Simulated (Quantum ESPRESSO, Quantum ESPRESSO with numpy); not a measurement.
# ZnS under uniaxial strain along [110], part 3 of 3

How do the gap, the valleys and the masses of ZnS change under stress along [110]? The cell was relaxed beforehand at this level; its volume lies 2.4 % over that of the starting entry.

Quantum ESPRESSO 7.5; DFT PBE, scalar-relativistic, plane waves, PseudoDojo norm-conserving pseudopotentials, table sr-pbe-0.4.1-standard.

So far, gap (eV): step 4 (band edges, strain +0 %) 2.01; step 8 (strain 0.005) 1.99; step 10 (strain -0.01) 1.99; step 12 (strain 0.01) 1.96; step 14 (strain -0.015) 1.97.

The database entry behind the starting cell differs from later determinations by our own check (about 0.1 % short), so it need not match the best structure at ambient conditions.

### 16. Band edges, strain +1.5 %

Input file bands.in:

```
 &control
  verbosity = 'high'
    calculation='bands',
    prefix='x',
    outdir='./tmp',
    pseudo_dir='./pseudo',
 /
 &system
  nbnd = 21
    ibrav=0,
    nat=2,
    ntyp=2,
    ecutwfc=84.0,
    occupations='smearing',
    smearing='gaussian',
    degauss=0.001,
 /
 &electrons
  diago_full_acc = .true.
  diago_thr_init = 1.0d-9
    conv_thr=1.0d-10,
    mixing_beta=0.7,
    electron_maxstep=100,
 /
 ATOMIC_SPECIES
 Zn     65.3800  Zn.upf
 S      32.0600  S.upf
CELL_PARAMETERS angstrom
     0.019964552    2.744779876    2.699591474
     2.744779876    0.019964552    2.699591474
     2.764744428    2.764744428    0.000000000
ATOMIC_POSITIONS crystal
 Zn     0.751188700   0.751188700   0.748811300
 S     -0.001188700  -0.001188700   0.001188700
K_POINTS crystal
 106
   0.000000000  0.000000000  0.000000000 1
   0.000025420  0.003494762  0.003520182 1
   0.003494762  0.000025420  0.003520182 1
   0.003437227  0.003437227  0.000000000 1
   0.002489145  0.002489145  0.004978289 1
  -0.002453196  0.002453196  0.000000000 1
   0.002448461  0.004901656  0.002489145 1
  -0.002412512  0.000040684  0.002489145 1
      [... 98 more points cut here ...]
```

Started as:

```console
OMP_NUM_THREADS=1 mpirun -n 4 pw.x -nk 4 -in bands.in > bands.out
```

The log of the run:

```text
[banner, memory and clock lines left out]
Program PWSCF v.7.5

     Atomic positions and unit cell read from directory:
     ./tmp/x.save/

     Message from routine setup:
     using ibrav=0 with symmetry is DISCOURAGED, use correct ibrav instead

     G-vector sticks info

     bravais-lattice index     =            0
     lattice parameter (alat)  =       7.2753  a.u.
     unit-cell volume          =     274.4838 (a.u.)^3
     number of atoms/cell      =            2
     number of atomic types    =            2
     number of electrons       =        26.00
[...]
13.3603  18.3335  18.5306  18.6412  21.1622

          k = 0.0000 0.0049 0.0000 (  3583 PWs)   bands (ev):

[...]
13.3603  18.3335  18.5306  18.6412  21.1622

          k =-0.0000 0.0000 0.0049 (  3583 PWs)   bands (ev):

[...]
13.3609  18.3350  18.5295  18.6411  21.1618

     [... levels at further points cut ...]
          k = 0.0106-0.0106-0.0106 (  3583 PWs)   bands (ev):

  -117.9590 -72.1211 -72.1178 -72.1178  -6.0582   0.6407   0.6465   0.6516
     1.1023   1.1078   6.8130   6.8642   6.8970   8.8660  13.1846  13.2741
    13.3591  18.3219  18.5298  18.6440  21.1836

     XML data file, pseudopotentials, collected wavefunctions
```

Wall time 19 s (4 MPI ranks of Arm Neoverse V1, shared host); peak memory 0.2 GiB.

Principal masses from central differences at 0.008 and 0.03 1/Å; none where several bands meet, where no mass tensor could be fitted or where the gap at the point is too small for a parabola; 0.04 and 0.08 1/Å away from Γ, extrapolated to zero step, since the plane-wave count jumps with k; none for the valence maximum, since another band lies close below it and the curvature changes within a few kT or between the two step lengths. Band extrema:

```
      band  point  k1  k2  k3  valleys in the zone  degeneracy  E - E_VBM (eV)  direct gap there (eV)  m1 (m_e)  m2 (m_e)  m3 (m_e)  DOS mass of one valley (m_e)  conductivity mass (m_e)  non-parabolicity (1/eV)
conduction      Γ   0   0   0                    1           1           1.943                  1.943     0.161     0.165      0.17                         0.165                    0.165                        -
   valence      Γ   0   0   0                    1           1               0                  1.943         -         -         -                             -                        -                        -
```

The gap is 1.943 eV, -66 meV against the first member of the series.

### 17. Cell, strain -2 %

The cell differs from the one that the last finished run ended in (c 3.910 → 3.775 Å, α 59.5 → 60.7°, β 59.5 → 60.7°; other edges change by under 0.2 %).

Input file relax.in:

```
 &control
    calculation='relax',
    prefix='x',
    outdir='./tmp',
    pseudo_dir='./pseudo',
    tprnfor=.true.,
    tstress=.true.,
    forc_conv_thr=1.5d-04,
    etot_conv_thr=1.0d-06,
    nstep=40,
 /
 &system
    ibrav=0,
    nat=2,
    ntyp=2,
    ecutwfc=84.0,
    occupations='smearing',
    smearing='gaussian',
    degauss=0.001,
 /
 &electrons
    conv_thr=1.0d-10,
    mixing_beta=0.7,
    electron_maxstep=100,
 /
 &ions
 /
ATOMIC_SPECIES
 Zn     65.3800  Zn.upf
 S      32.0600  S.upf
CELL_PARAMETERS angstrom
    -0.026619402    2.696027816    2.756279019
     2.696027816   -0.026619402    2.756279019
     2.669408413    2.669408413    0.000000000
ATOMIC_POSITIONS crystal
 Zn     0.750000000   0.750000000   0.750000000
 S      0.000000000   0.000000000   0.000000000
K_POINTS automatic
 8 8 8 0 0 0
```

Started as:

```console
OMP_NUM_THREADS=1 mpirun -n 4 pw.x -nk 4 -in relax.in > relax.out
```

The log of the run:

```text
[banner, memory and clock lines left out]
Program PWSCF v.7.5

     Message from routine setup:
     using ibrav=0 with symmetry is DISCOURAGED, use correct ibrav instead

     G-vector sticks info

     bravais-lattice index     =            0
     lattice parameter (alat)  =       7.2862  a.u.
     unit-cell volume          =     270.3686 (a.u.)^3
     number of atoms/cell      =            2
     number of atomic types    =            2
[...]
bfgs converged in   6 scf cycles and   5 bfgs steps
     (criteria: energy <  1.0E-06 Ry, force <  1.5E-04 Ry/Bohr)

     End of BFGS Geometry Optimization

     Final energy             =    -440.2772105276 Ry

     File ./tmp/x.bfgs deleted, as requested
Begin final coordinates

ATOMIC_POSITIONS (crystal)
Zn               0.7483187707        0.7483187707        0.7516812293
S                0.0016812293        0.0016812293       -0.0016812293
End final coordinates

     XML data file, charge density, pseudopotentials, collected wavefunctions
[key lines of the parts left out:]
!    total energy              =    -440.27721053 Ry
the Fermi energy is     8.3803 ev
convergence has been achieved in   1 iterations
```

Wall time 1.8 min (4 MPI ranks); peak memory 0.2 GiB; 7.1 min of CPU time.

With a free strain of -0.04 % and +1.19 %, built into this cell, the stress on the free axes is gone.

### 18. Band edges, strain -2 %

Input file bands.in:

```
 &control
  verbosity = 'high'
    calculation='bands',
    prefix='x',
    outdir='./tmp',
    pseudo_dir='./pseudo',
 /
 &system
  nbnd = 21
    ibrav=0,
    nat=2,
    ntyp=2,
    ecutwfc=84.0,
    occupations='smearing',
    smearing='gaussian',
    degauss=0.001,
 /
 &electrons
  diago_full_acc = .true.
  diago_thr_init = 1.0d-9
    conv_thr=1.0d-10,
    mixing_beta=0.7,
    electron_maxstep=100,
 /
 ATOMIC_SPECIES
 Zn     65.3800  Zn.upf
 S      32.0600  S.upf
CELL_PARAMETERS angstrom
    -0.026619402    2.696027816    2.756279019
     2.696027816   -0.026619402    2.756279019
     2.669408413    2.669408413    0.000000000
ATOMIC_POSITIONS crystal
 Zn     0.748318771   0.748318771   0.751681229
 S      0.001681229   0.001681229  -0.001681229
K_POINTS crystal
 106
   0.000000000  0.000000000  0.000000000 1
  -0.000033893  0.003432689  0.003398796 1
   0.003432689 -0.000033893  0.003398796 1
   0.003509403  0.003509403  0.000000000 1
   0.002403312  0.002403312  0.004806624 1
  -0.002451244  0.002451244  0.000000000 1
   0.002457557  0.004908801  0.002403312 1
  -0.002505489 -0.000054245  0.002403312 1
      [... 98 more points cut here ...]
```

Started as:

```console
OMP_NUM_THREADS=1 mpirun -n 4 pw.x -nk 4 -in bands.in > bands.out
```

The log of the run:

```text
[banner, memory and clock lines left out]
Program PWSCF v.7.5

     Atomic positions and unit cell read from directory:
     ./tmp/x.save/

     Message from routine setup:
     using ibrav=0 with symmetry is DISCOURAGED, use correct ibrav instead

     G-vector sticks info

     bravais-lattice index     =            0
     lattice parameter (alat)  =       7.2862  a.u.
     unit-cell volume          =     270.3686 (a.u.)^3
     number of atoms/cell      =            2
     number of atomic types    =            2
     number of electrons       =        26.00
[...]
13.6084  18.4876  18.8724  18.9007  21.2297

          k =-0.0000 0.0049-0.0000 (  3543 PWs)   bands (ev):

[...]
13.6084  18.4876  18.8724  18.9007  21.2297

          k =-0.0000 0.0000 0.0049 (  3543 PWs)   bands (ev):

[...]
13.6091  18.4858  18.8740  18.9004  21.2309

     [... levels at further points cut ...]
          k = 0.0106-0.0106-0.0106 (  3542 PWs)   bands (ev):

  -117.7772 -71.9396 -71.9395 -71.9351  -5.9458   0.7981   0.8031   0.8176
     1.2779   1.2866   7.0116   7.0429   7.1591   9.1409  13.3472  13.4822
    13.6126  18.4764  18.8614  18.9137  21.2406

     XML data file, pseudopotentials, collected wavefunctions
```

Elapsed: 18 s, on 4 MPI ranks; peak memory 0.2 GiB.

Principal masses from central differences at 0.008 and 0.03 1/Å; none where several bands meet, where no mass tensor could be fitted or where the gap at the point is too small for a parabola; 0.04 and 0.08 1/Å away from Γ, extrapolated to zero step, since the plane-wave count jumps with k. Band extrema:

```
      band  point  k1  k2  k3  valleys in the zone  degeneracy  E - E_VBM (eV)  direct gap there (eV)  m1 (m_e)  m2 (m_e)  m3 (m_e)  DOS mass of one valley (m_e)  conductivity mass (m_e)  non-parabolicity (1/eV)
conduction      Γ   0   0   0                    1           1           1.959                  1.959     0.162     0.168     0.175                         0.168                    0.168                        -
   valence      Γ   0   0   0                    1           1               0                  1.959     0.154     0.739      3.94                         0.765                     0.37                        -
```

The gap is 1.959 eV, -50 meV against the first member of the series.

### 19. Cell, strain +2 %

The cell differs from the one that the last finished run ended in (c 3.775 → 3.929 Å, α 60.7 → 59.3°, β 60.7 → 59.3°; other edges change by under 0.2 %).

relax.in: that of step 17 with these lines changed.

```diff
@@ -31,5 +31,5 @@
 CELL_PARAMETERS angstrom
-    -0.026619402    2.696027816    2.756279019
-     2.696027816   -0.026619402    2.756279019
-     2.669408413    2.669408413    0.000000000
+     0.026619402    2.751744456    2.691493253
+     2.751744456    0.026619402    2.691493253
+     2.778363859    2.778363859    0.000000000
 ATOMIC_POSITIONS crystal
```

Started as:

```console
OMP_NUM_THREADS=1 mpirun -n 4 pw.x -nk 4 -in relax.in > relax.out
```

The log of the run:

```text
[banner, memory and clock lines left out]
Program PWSCF v.7.5

     Message from routine setup:
     using ibrav=0 with symmetry is DISCOURAGED, use correct ibrav instead

     G-vector sticks info

     bravais-lattice index     =            0
     lattice parameter (alat)  =       7.2741  a.u.
     unit-cell volume          =     275.0397 (a.u.)^3
     number of atoms/cell      =            2
     number of atomic types    =            2
[...]
bfgs converged in   6 scf cycles and   5 bfgs steps
     (criteria: energy <  1.0E-06 Ry, force <  1.5E-04 Ry/Bohr)

     End of BFGS Geometry Optimization

     Final energy             =    -440.2772331888 Ry

     File ./tmp/x.bfgs deleted, as requested
Begin final coordinates

ATOMIC_POSITIONS (crystal)
Zn               0.7515694289        0.7515694289        0.7484305711
S               -0.0015694289       -0.0015694289        0.0015694289
End final coordinates

     XML data file, charge density, pseudopotentials, collected wavefunctions
[key lines of the parts left out:]
!    total energy              =    -440.27723319 Ry
the Fermi energy is     7.9911 ev
convergence has been achieved in   2 iterations
```

Wall time 1.8 min (4 MPI ranks); peak memory 0.2 GiB; 7.3 min of CPU time.

With a free strain of +0.04 % and -1.19 %, built into this cell, the stress on the free axes is gone.

### 20. Band edges, strain +2 %

Input file bands.in:

```
 &control
  verbosity = 'high'
    calculation='bands',
    prefix='x',
    outdir='./tmp',
    pseudo_dir='./pseudo',
 /
 &system
  nbnd = 21
    ibrav=0,
    nat=2,
    ntyp=2,
    ecutwfc=84.0,
    occupations='smearing',
    smearing='gaussian',
    degauss=0.001,
 /
 &electrons
  diago_full_acc = .true.
  diago_thr_init = 1.0d-9
    conv_thr=1.0d-10,
    mixing_beta=0.7,
    electron_maxstep=100,
 /
 ATOMIC_SPECIES
 Zn     65.3800  Zn.upf
 S      32.0600  S.upf
CELL_PARAMETERS angstrom
     0.026619402    2.751744456    2.691493253
     2.751744456    0.026619402    2.691493253
     2.778363859    2.778363859    0.000000000
ATOMIC_POSITIONS crystal
 Zn     0.751569429   0.751569429   0.748430571
 S     -0.001569429  -0.001569429   0.001569429
K_POINTS crystal
 106
   0.000000000  0.000000000  0.000000000 1
   0.000033893  0.003503630  0.003537523 1
   0.003503630  0.000033893  0.003537523 1
   0.003426916  0.003426916  0.000000000 1
   0.002501406  0.002501406  0.005002813 1
  -0.002453475  0.002453475  0.000000000 1
   0.002447161  0.004900636  0.002501406 1
  -0.002399229  0.000054245  0.002501406 1
      [... 98 more points cut here ...]
```

Started as:

```console
OMP_NUM_THREADS=1 mpirun -n 4 pw.x -nk 4 -in bands.in > bands.out
```

The log of the run:

```text
[banner, memory and clock lines left out]
Program PWSCF v.7.5

     Atomic positions and unit cell read from directory:
     ./tmp/x.save/

     Message from routine setup:
     using ibrav=0 with symmetry is DISCOURAGED, use correct ibrav instead

     G-vector sticks info

     bravais-lattice index     =            0
     lattice parameter (alat)  =       7.2741  a.u.
     unit-cell volume          =     275.0397 (a.u.)^3
     number of atoms/cell      =            2
     number of atomic types    =            2
     number of electrons       =        26.00
[...]
13.3642  18.2619  18.4938  18.6467  21.0756

          k = 0.0000 0.0049 0.0000 (  3589 PWs)   bands (ev):

[...]
13.3642  18.2619  18.4938  18.6467  21.0756

          k =-0.0000 0.0000 0.0049 (  3589 PWs)   bands (ev):

[...]
13.3648  18.2634  18.4930  18.6465  21.0751

     [... levels at further points cut ...]
          k = 0.0106-0.0106-0.0106 (  3591 PWs)   bands (ev):

  -117.9836 -72.1463 -72.1418 -72.1418  -6.0724   0.6183   0.6253   0.6323
     1.0776   1.0848   6.7684   6.8413   6.8784   8.8261  13.1314  13.2510
    13.3629  18.2502  18.4975  18.6449  21.0971

     XML data file, pseudopotentials, collected wavefunctions
```

It took 19 s on 4 MPI ranks; peak memory 0.2 GiB.

Principal masses from central differences at 0.008 and 0.03 1/Å; none where several bands meet, where no mass tensor could be fitted or where the gap at the point is too small for a parabola; 0.04 and 0.08 1/Å away from Γ, extrapolated to zero step, since the plane-wave count jumps with k; none for the valence maximum, since another band lies close below it and the curvature changes within a few kT or between the two step lengths. Band extrema:

```
      band  point  k1  k2  k3  valleys in the zone  degeneracy  E - E_VBM (eV)  direct gap there (eV)  m1 (m_e)  m2 (m_e)  m3 (m_e)  DOS mass of one valley (m_e)  conductivity mass (m_e)  non-parabolicity (1/eV)
conduction      Γ   0   0   0                    1           1           1.921                  1.921     0.159     0.165     0.171                         0.165                    0.165                        -
   valence      Γ   0   0   0                    1           1               0                  1.921         -         -         -                             -                        -                        -
```

The gap is 1.921 eV, -87 meV against the first member of the series.

### 21. The series

This step: DFT PBE, scalar-relativistic, plane waves, PseudoDojo norm-conserving pseudopotentials, table sr-pbe-0.4.1-standard (Quantum ESPRESSO with numpy post-processing).

Strain along 110 imposed, the two axes across it free; first free axis [1-10], second 001. Series, by row:

```
imposed strain  strain of the first free axis  strain of the second free axis  pressure (GPa)  volume (Å³/atom)  gap (eV)  VBM  CBM  electron conductivity mass (m_e)  hole conductivity mass (m_e)  next valence level below the top (eV)
         -0.02                       -4.50e-4                         0.01189             0.6             20.03     1.959    Γ    Γ                             0.168                          0.37                                 0.1054
        -0.015                       -3.40e-4                         0.00892            0.45             20.08     1.974    Γ    Γ                             0.168                         0.369                                 0.0776
         -0.01                       -8.00e-5                         0.00598            0.29             20.13     1.986    Γ    Γ                             0.168                             -                                 0.0515
        -0.005                       -4.00e-5                         0.00299            0.15             20.17     1.998    Γ    Γ                             0.167                             -                                 0.0253
             0                              0                               0               0             20.21     2.009    Γ    Γ                             0.167                          0.82                                      -
         0.005                        4.00e-5                        -0.00299           -0.13             20.25     1.987    Γ    Γ                             0.166                             -                                 0.0064
          0.01                        2.30e-4                        -0.00595           -0.29              20.3     1.965    Γ    Γ                             0.166                             -                                 0.0129
         0.015                        3.40e-4                        -0.00892           -0.43             20.34     1.943    Γ    Γ                             0.165                             -                                 0.0187
          0.02                        4.50e-4                        -0.01189           -0.57             20.38     1.921    Γ    Γ                             0.165                             -                                  0.024
```

### 22. What came out

| Quantity | Value |
| --- | --- |
| strain -2 % | gap 1.959 eV, electron conductivity mass 0.168 mₑ |
| strain -1.5 % | gap 1.974 eV, electron conductivity mass 0.168 mₑ |
| strain -1 % | gap 1.986 eV, electron conductivity mass 0.168 mₑ |
| strain -0.5 % | gap 1.998 eV, electron conductivity mass 0.167 mₑ |
| strain +0 % | gap 2.009 eV, electron conductivity mass 0.167 mₑ |
| strain +0.5 % | gap 1.987 eV, electron conductivity mass 0.166 mₑ |
| strain +1 % | gap 1.965 eV, electron conductivity mass 0.166 mₑ |
| strain +1.5 % | gap 1.943 eV, electron conductivity mass 0.165 mₑ |
| strain +2 % | gap 1.921 eV, electron conductivity mass 0.165 mₑ |

In words: Under compression the gap changes by -25 meV for each per cent of compression (line through 5 points, worst residual 1 meV). Under tension the gap changes by -44 meV for each per cent of tension (line through 5 points, worst residual 0 meV). At small strain [1-10] responds with 0.01 times the imposed strain, and [001] with -0.60 times. The strain splits the valence top: the next level lies 52 meV below it at -1 % and 13 meV below it at +1 %. Without spin–orbit coupling, spacings that are not well above its splitting, and the hole masses, are not those of the real crystal. The structure type is kept, and no dislocations or phase changes relieve the strain. Valleys keep the names that they have in the unstrained crystal. Masses in the series are curvatures where the edge is a single band and thermal averages where it is degenerate or crowded, so they are not all alike in kind. Semilocal functionals usually give gaps that are too small, and light masses that are too light along with them.

[Launcher and loader lines and one remark on files are left out of these logs.]

[Logs are printed without paths, hosts, clocks, repeated set-up lines and the standing remarks that a program may print on its own settings, such as how far it seeks lower states.]

[Hosts, paths, dates, database ids (printed as entryN), source tags and the programs' standing remarks are cut or masked in the printed files.]
